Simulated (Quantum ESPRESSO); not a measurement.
## Bands by layer and vacuum level of monolayer T-TaS2, strain +3 %

Wanted: the bands by layer, the work function or ionisation potential, and valence spectra of monolayer T-TaS2, strain +3 %. The plain 1×1 cell leaves out the charge-density wave that the real sheet forms. Spin–orbit coupling is left out of the bands unless a step names it.

Program: Quantum ESPRESSO 7.5. Level of theory: DFT, PBEsol, plane waves, ultrasoft GBRV pseudopotentials, scalar-relativistic. Results are calculated unless marked as measured.

This is a report of a sequence of runs, with most program output left out.

### 1. The structure

The cell holds 3 atoms: 2 S and 1 Ta. Its edges and angles: a = 3.450 Å, b = 3.451 Å, c = 17.930 Å, α = 90.0°, β = 90.0°, γ = 120.0°. It derives from TaS2. How the cell was made: sheets cut from a layered crystal; 1 sheet; biaxial strain (%): 3. Regions: L1, 1 atom (1 S); L2, 1 atom (1 Ta); L3, 1 atom (1 S). Vacuum lies along c.

### 2. Relaxing the atoms

The cut or typed positions aren't at rest, and spectra shift with geometry, so the relaxation comes first. A dispersion term is on.

relax.in reads:

```
&control
  calculation = 'relax'
  prefix = 'pes'
  outdir = './tmp'
  pseudo_dir = './pp'
  tprnfor = .true.
  nstep = 45
  forc_conv_thr = 0.00117
/
&system
  ibrav = 0
  nat = 3
  ntyp = 2
  ecutwfc = 40.0
  ecutrho = 200.0
  occupations = 'smearing'
  nbnd = 21
  smearing = 'fd'
  degauss = 0.00147
  nspin = 2
  starting_magnetization(2) = -0.046
  vdw_corr = 'dft-d3'
  dftd3_version = 4
/
&electrons
  conv_thr = 1.8e-08
  mixing_beta = 0.3
  electron_maxstep = 120
  mixing_mode = 'local-TF'
/
&ions
/
ATOMIC_SPECIES
S 32.0600 s_pbesol_v1.4.uspp.F.UPF
Ta 180.9479 ta_pbesol_v1.uspp.F.UPF
CELL_PARAMETERS angstrom
 3.450500000 0.000000000 0.000000000
 -1.725250000 2.988220656 0.000000000
 0.000000000 0.000000000 17.930000000
ATOMIC_POSITIONS crystal
S 0.333333333 0.666666667 0.581706637
Ta 0.000000000 0.000000000 0.500000000
S 0.666666667 0.333333333 0.418293363
K_POINTS automatic
6 6 1 0 0 0
```

The run is started by

```
$ OMP_NUM_THREADS=1 mpirun -n 4 pw.x -nk 4 -in relax.in > relax.out
```

Wall time 55 s (4 MPI ranks of Intel Xeon at 2.70GHz, shared host); 3.7 min of CPU time.

Hardly anything moved in the relaxation; the energy changed by under 0.2 meV an atom.

This step gave:

```
free energy  : -2585.7481 eV
Fermi energy : -0.05252 eV
```

### 3. Self-consistent run

The self-consistent run comes first.

scf.in reads:

```
&control
  calculation = 'scf'
  prefix = 'pes'
  outdir = './tmp'
  pseudo_dir = './pp'
  tprnfor = .true.
/
&system
  ibrav = 0
  nat = 3
  ntyp = 2
  ecutwfc = 40.0
  ecutrho = 200.0
  occupations = 'smearing'
  nbnd = 21
  smearing = 'fd'
  degauss = 0.00147
  nspin = 2
  starting_magnetization(2) = -0.046
/
&electrons
  conv_thr = 1.8e-08
  mixing_beta = 0.3
  electron_maxstep = 120
  mixing_mode = 'local-TF'
/
ATOMIC_SPECIES
S 32.0600 s_pbesol_v1.4.uspp.F.UPF
Ta 180.9479 ta_pbesol_v1.uspp.F.UPF
CELL_PARAMETERS angstrom
 3.450499990 0.000000000 0.000000000
 -1.725249990 2.988219250 0.000000000
 0.000000000 0.000000000 17.929998710
ATOMIC_POSITIONS crystal
S 0.333333510 0.666667010 0.581706670
Ta 0.000000000 0.000000000 0.500000040
S 0.666666720 0.333333450 0.418293390
K_POINTS automatic
12 12 1 0 0 0
```

The run is started by

```
$ OMP_NUM_THREADS=1 mpirun -n 4 pw.x -nk 4 -in scf.in > scf.out
```

Run time: 74 s. Hardware: 4 MPI ranks.

Numbers from this step:

* free energy: -2585.1109 eV
* Fermi energy: -0.2231 eV

### 4. Planar potential and vacuum level

pp.x writes the bare plus Hartree potential and average.x takes its planar mean, whose flat part in the vacuum is the vacuum level.

pp.in reads:

```
&inputpp
  prefix = 'pes'
  outdir = './tmp'
  filplot = 'v.dat'
  plot_num = 11
/
```

average.in reads:

```
1
v.dat
1.0
400
3
3.779
```

The run is started by

```
$ OMP_NUM_THREADS=1 pp.x -in pp.in > pp.out
$ OMP_NUM_THREADS=1 average.x < average.in > average.out
```

Elapsed: 4.1 s, on 1 MPI rank.

Numbers from this step:

- work function, upper face: 5.096 eV
- work function, lower face: 5.096 eV

From the Fermi level. Planar mean, electrostatic potential against z:

```tsv
z (Å)	planar mean, electrostatic potential (eV)
0.0	5.10
0.5	5.10
1.0	5.10
1.5	5.10
2.0	5.10
2.5	5.10
3.0	5.10
3.5	5.10
4.0	5.10
4.5	5.09
5.0	5.08
5.5	5.02
6.0	4.73
6.5	3.27
7.0	-3.45
7.5	-11.7
8.0	-7.98
8.5	-6.74
9.0	-6.83
9.5	-6.68
10.0	-8.72
10.5	-11.3
11.0	-1.93
11.5	3.63
12.0	4.80
12.5	5.04
13.0	5.08
13.5	5.09
14.0	5.10
14.5	5.10
15.0	5.10
15.5	5.10
16.0	5.10
16.5	5.10
17.0	5.10
17.5	5.10
```

### 5. Bands by layer

The bands are solved at chosen points on the fixed potential, and their plane-wave coefficients give each state's share by layer.

bands.in reads:

```
&control
  calculation = 'bands'
  prefix = 'pes'
  outdir = './tmp'
  pseudo_dir = './pp'
  verbosity = 'high'
/
&system
  ibrav = 0
  nat = 3
  ntyp = 2
  ecutwfc = 40.0
  ecutrho = 200.0
  occupations = 'smearing'
  nbnd = 21
  smearing = 'fd'
  degauss = 0.00147
  nspin = 2
  starting_magnetization(2) = -0.046
/
&electrons
  conv_thr = 1.8e-08
  mixing_beta = 0.3
  electron_maxstep = 120
  mixing_mode = 'local-TF'
  diago_full_acc = .true.
/
ATOMIC_SPECIES
S 32.0600 s_pbesol_v1.4.uspp.F.UPF
Ta 180.9479 ta_pbesol_v1.uspp.F.UPF
CELL_PARAMETERS angstrom
 3.450499990 0.000000000 0.000000000
 -1.725249990 2.988219250 0.000000000
 0.000000000 0.000000000 17.929998710
ATOMIC_POSITIONS crystal
S 0.333333510 0.666667010 0.581706670
Ta 0.000000000 0.000000000 0.500000040
S 0.666666720 0.333333450 0.418293390
K_POINTS crystal
48
 0.33333333 0.33333333 0.00000000 1
 0.31666667 0.31666667 0.00000000 1
 0.30000000 0.30000000 0.00000000 1
 0.28333333 0.28333333 0.00000000 1
 0.26666667 0.26666667 0.00000000 1
 0.25000000 0.25000000 0.00000000 1
 ! [... 40 more points ...]
 0.36666667 0.26666667 0.00000000 1
 0.35000000 0.30000000 0.00000000 1
```

The run is started by

```
$ OMP_NUM_THREADS=1 mpirun -n 4 pw.x -nk 4 -in bands.in > bands.out
```

It took 54 s on 4 MPI ranks.

A(k,E), total, spin up over k along the path and E. Zero: Fermi level.

Ten even steps from '0' (0.02 eV⁻¹) to '9' (4.26 eV⁻¹), each cell a mean:
```
520000311248985333462000132235
013332356531013323300000001210
000001100000000011000000000000
001233200000000000002344431000
542100132000000002464333336765
233320002310001355310000000012
333444433233334420000000000133
000013333566455210000000002200
000000000001321123310000121000
000000000002630000023333200000
000000000135144200000000000000
000002334761015676521222000000
000331023312331201245544531000
333101323000000020000111144333
876566430000000023111110115778
002552233346765334556666665300
023102313330002332333333332230
954457663000000024421100002359
233320001332223320032000000232
000000000000100000001321133200
000000000000000000000012200000
000000000000000000000000000000
```
Columns: k along the path (Å⁻¹) from 0 to 2.87; rows upwards: E (eV) from -7.7 to 4.22.

A(k,E), total, spin dn over k along the path and E. Zero: Fermi level.

Ten even steps from '0' (0.02 eV⁻¹) to '9' (4.26 eV⁻¹), each cell a mean:
```
520000311248985333462000132235
013332366531013323300000001210
000001100000000011000000000000
001233200000000000002344431000
542100132000000002464333336765
233320002310001355310000000012
333444433233334420000000000133
000013333566455210000000002200
000000000001321123310000121000
000000000002630000023333200000
000000000135144200000000000000
000002334761015676521222000000
000331023312331201245544531000
333101323000000020000111144333
876566430000000023111110115778
002552233346765334556666665300
023102313330002332333333332230
954457663000000024421100002359
233320001332223320032000000232
000000000000100000001321133200
000000000000000000000012200000
000000000000000000000000000000
```
Columns: k along the path (Å⁻¹) from 0 to 2.87; rows upwards: E (eV) from -7.7 to 4.22.

A(k,E), top over k along the path and E. Zero: Fermi level.

Ten even steps from '_' (0.01 eV⁻¹) to '@' (2.54 eV⁻¹), each cell a mean:
```
--..________::..__::==%%@@%%==--------++::______..::::..::--
__..::::::::::==++==--..__..----::::::________________..____
__________..____________________..__________________________
__________....__________________________....________________
::..__________....________________..::::..__________....::::
....::::..______..::..________::--::..____________________..
__....::::::::::::..::--------::..______________________..__
__________......::::--::..::--..____________________....____
________________________....____..::::____________..________
______________________--%%==__________..::::::::..__________
__________________..--**::++++::____________________________
__________--======####..__..**######++--::::::::____________
______--==..__::----..------..--__..::++**++====++--..______
--====..__..--::--..____________--________........====--==--
%%##**++****==--________________..--........______..++**##%%
____::++++::..--::::--======--::::--++==******++++++==::____
__::--..__::--..::::::______..::::::--------====----::::::__
%%==----++**++++--______________::----::....________..--==%%
..------::______..::::::::::::::..____::::____________..--..
________________________..______________..--::__..::::..____
____________________________________________..::..__________
____________________________________________________________
```
Columns: k along the path (Å⁻¹) from 0 to 2.87; rows upwards: E (eV) from -7.7 to 4.22.

A(k,E), middle over k along the path and E. Zero: Fermi level.

Values in eV⁻¹, 12 rows by 16 columns, each cell a mean:
```
1.0 0.7 0.4 0.9 1.3 1.3 1.3 1.3 1.0 1.1 1.1 0.2 0.1 0.5 0.7 1.0
0.1 0.3 1.0 0.6 0.2 0.1 0.0 0.1 0.4 0.3 0.2 0.8 1.3 0.7 0.2 0.1
2.0 1.6 0.9 1.0 0.8 0.1 0.0 0.1 0.4 1.4 2.1 2.0 1.8 2.1 2.4 2.1
1.2 1.5 1.6 1.3 1.2 1.2 0.7 1.0 1.3 0.5 0.1 0.1 0.1 0.1 0.5 1.1
0.1 0.1 0.2 0.5 0.7 1.2 2.1 1.6 0.9 0.8 0.5 0.2 0.1 0.5 0.3 0.1
0.0 0.0 0.0 0.1 0.1 0.3 0.4 0.4 0.2 0.1 0.3 0.6 0.6 0.1 0.0 0.0
0.0 0.1 0.3 0.3 0.6 0.7 0.4 0.5 0.7 0.6 0.6 0.5 0.3 0.2 0.1 0.0
1.0 0.6 0.4 0.7 0.4 0.1 0.1 0.1 0.2 0.2 0.1 0.3 0.3 0.5 0.7 1.0
0.2 0.8 1.1 0.6 0.7 1.4 1.6 1.5 1.0 0.9 1.0 1.1 1.0 1.0 0.8 0.2
1.0 0.7 1.0 1.3 1.3 0.4 0.1 0.2 1.0 1.3 0.8 0.4 0.2 0.3 0.4 0.9
0.1 0.2 0.1 0.1 0.1 0.6 0.7 0.7 0.3 0.1 0.3 0.5 0.3 0.4 0.4 0.2
0.0 0.0 0.0 0.0 0.0 0.0 0.0 0.0 0.0 0.0 0.0 0.0 0.2 0.1 0.0 0.0
```
Columns: k along the path (Å⁻¹) from 0 to 2.87; rows upwards: E (eV) from -7.7 to 4.22.

Peaks of A(k,E) at the labelled points: for each region the eleven nearest the zero at most, each over 6 % of that point's highest, and the highest may be left out; weight and spread sum the levels within three half widths or 0.3 eV, so near peaks share levels. Peaks of the spectral function, the first 40 of 66 rows:

```tsv
point	weight on	E (eV)	A (1/eV)	weight near the peak	rms spread of levels (eV)
K	total	-5.48	9.944	6	0.101
K	total	-5.28	16.93	6	0.101
K	total	-3.56	17.3	6	0.083
K	total	-3.4	10.89	6	0.083
K	total	0.88	8.083	2	0
K	total	1.62	15.96	4	0
K	total	4.18	15.93	4	0
K	top	-5.48	2.771	1.57	0.103
K	top	-5.28	4.253	1.57	0.103
K	top	-3.56	4.824	1.832	0.086
K	top	-3.4	3.729	1.832	0.086
K	top	0.88	0.542	0.13	0
K	top	1.62	2.228	0.56	0
K	top	4.18	2.889	0.725	0
K	middle	-5.48	1.569	1.126	0.093
K	middle	-5.28	3.5	1.126	0.093
K	middle	-3.56	4.756	1.286	0.05
K	middle	0.88	4.773	1.185	0
K	middle	1.62	8.646	2.166	0
K	middle	4.18	6.662	1.672	0
Γ	total	-6.06	7.994	2	0
Γ	total	-4.24	15.95	4	0
Γ	total	-2.46	8.074	2	0
Γ	total	-1.04	16.09	4	0
Γ	total	-0.1	16.12	4	0
Γ	total	0.64	8.205	2	0
Γ	total	4.04	17.31	6	0.09
Γ	total	4.22	10.81	6	0.09
Γ	top	-6.06	2.007	0.502	0
Γ	top	-4.24	3.131	0.784	0
Γ	top	-2.46	2.517	0.624	0
Γ	top	-1.04	6.364	1.592	0
Γ	top	-0.1	1.527	0.365	0
Γ	top	0.64	2.047	0.505	0
Γ	top	4.04	5.088	1.806	0.091
Γ	top	4.22	3.351	1.806	0.091
Γ	middle	-6.06	3.35	0.839	0
Γ	middle	-4.24	6.811	1.71	0
Γ	middle	-2.46	1.48	0.364	0
Γ	middle	-1.04	1.068	0.246	0
```

States with weight above 0.08 nearest the zero at K of the zone, within the window kept, -6.7 to 4.3 eV (levels that the program groups as degenerate share a row):

```tsv
E (eV)	weight, total	weight, top	weight, middle	spin
-3.56	2.00	0.54	0.59	down
-3.56	2.00	0.54	0.59	up
-3.38	1.00	0.37	0.06	down
-3.38	1.00	0.37	0.06	up
0.89	1.00	0.07	0.59	down
0.89	1.00	0.07	0.59	up
1.62	2.00	0.28	1.08	down
1.62	2.00	0.28	1.08	up
4.18	2.00	0.36	0.84	down
4.18	2.00	0.36	0.84	up
```

States with weight above 0.08 nearest the zero at Γ of the zone, within the window kept, -6.7 to 4.3 eV (levels that the program groups as degenerate share a row):

```tsv
E (eV)	weight, total	weight, top	weight, middle	spin
-2.46	1.00	0.31	0.18	down
-2.46	1.00	0.31	0.18	up
-1.04	2.00	0.80	0.12	down
-1.04	2.00	0.80	0.12	up
-0.10	2.00	0.18	1.23	up
-0.10	2.00	0.18	1.23	down
0.64	1.00	0.25	0.27	up
0.64	1.00	0.25	0.27	down
4.03	2.00	0.58	0.73	down
4.03	2.00	0.58	0.73	up
```

States with weight above 0.08 nearest the zero at M of the zone, within the window kept, -6.7 to 4.3 eV (levels that the program groups as degenerate share a row):

```tsv
E (eV)	weight, total	weight, top	weight, middle	spin
-2.80	1.00	0.30	0.20	down
-2.80	1.00	0.30	0.20	up
-2.25	1.00	0.33	0.10	down
-2.25	1.00	0.33	0.10	up
-0.92	1.00	0.20	0.32	down
-0.92	1.00	0.20	0.32	up
2.00	1.00	0.01	0.84	down
2.00	1.00	0.01	0.84	up
2.41	1.00	0.03	0.72	down
2.41	1.00	0.03	0.72	up
```

### 6. What came out

| Quantity | Value |
| --- | --- |
| work function | 5.10 eV |

The Fermi level of monolayer T-TaS2, strain +3 % lies 5.10 eV below the vacuum. This material forms a charge-density wave below an ordering temperature, which the 1×1 cell can't hold. The k-mesh is coarse for a metal, so the DOS at the Fermi level and fine peaks carry mesh artefacts. The strain counts from the parent's lattice, not from this functional's own. Small or evenly spaced maxima in the DOS and spectra can be ripples of the k-mesh. Spin–orbit coupling is left out, which matters for the heavy atoms here.

[Logs are printed without paths, hosts, clocks, repeated set-up lines and the standing remarks that a program may print on its own settings, such as how far it seeks lower states.]

[Hosts, paths, dates, database ids (printed as entryN), source tags and the programs' standing remarks are cut or masked in the printed files.]

[Maps of the electrostatic potential energy from the unnamed code leave out the sawtooth potential of an applied field or a dipole correction, so their vacuum need not be flat; work functions include it.]
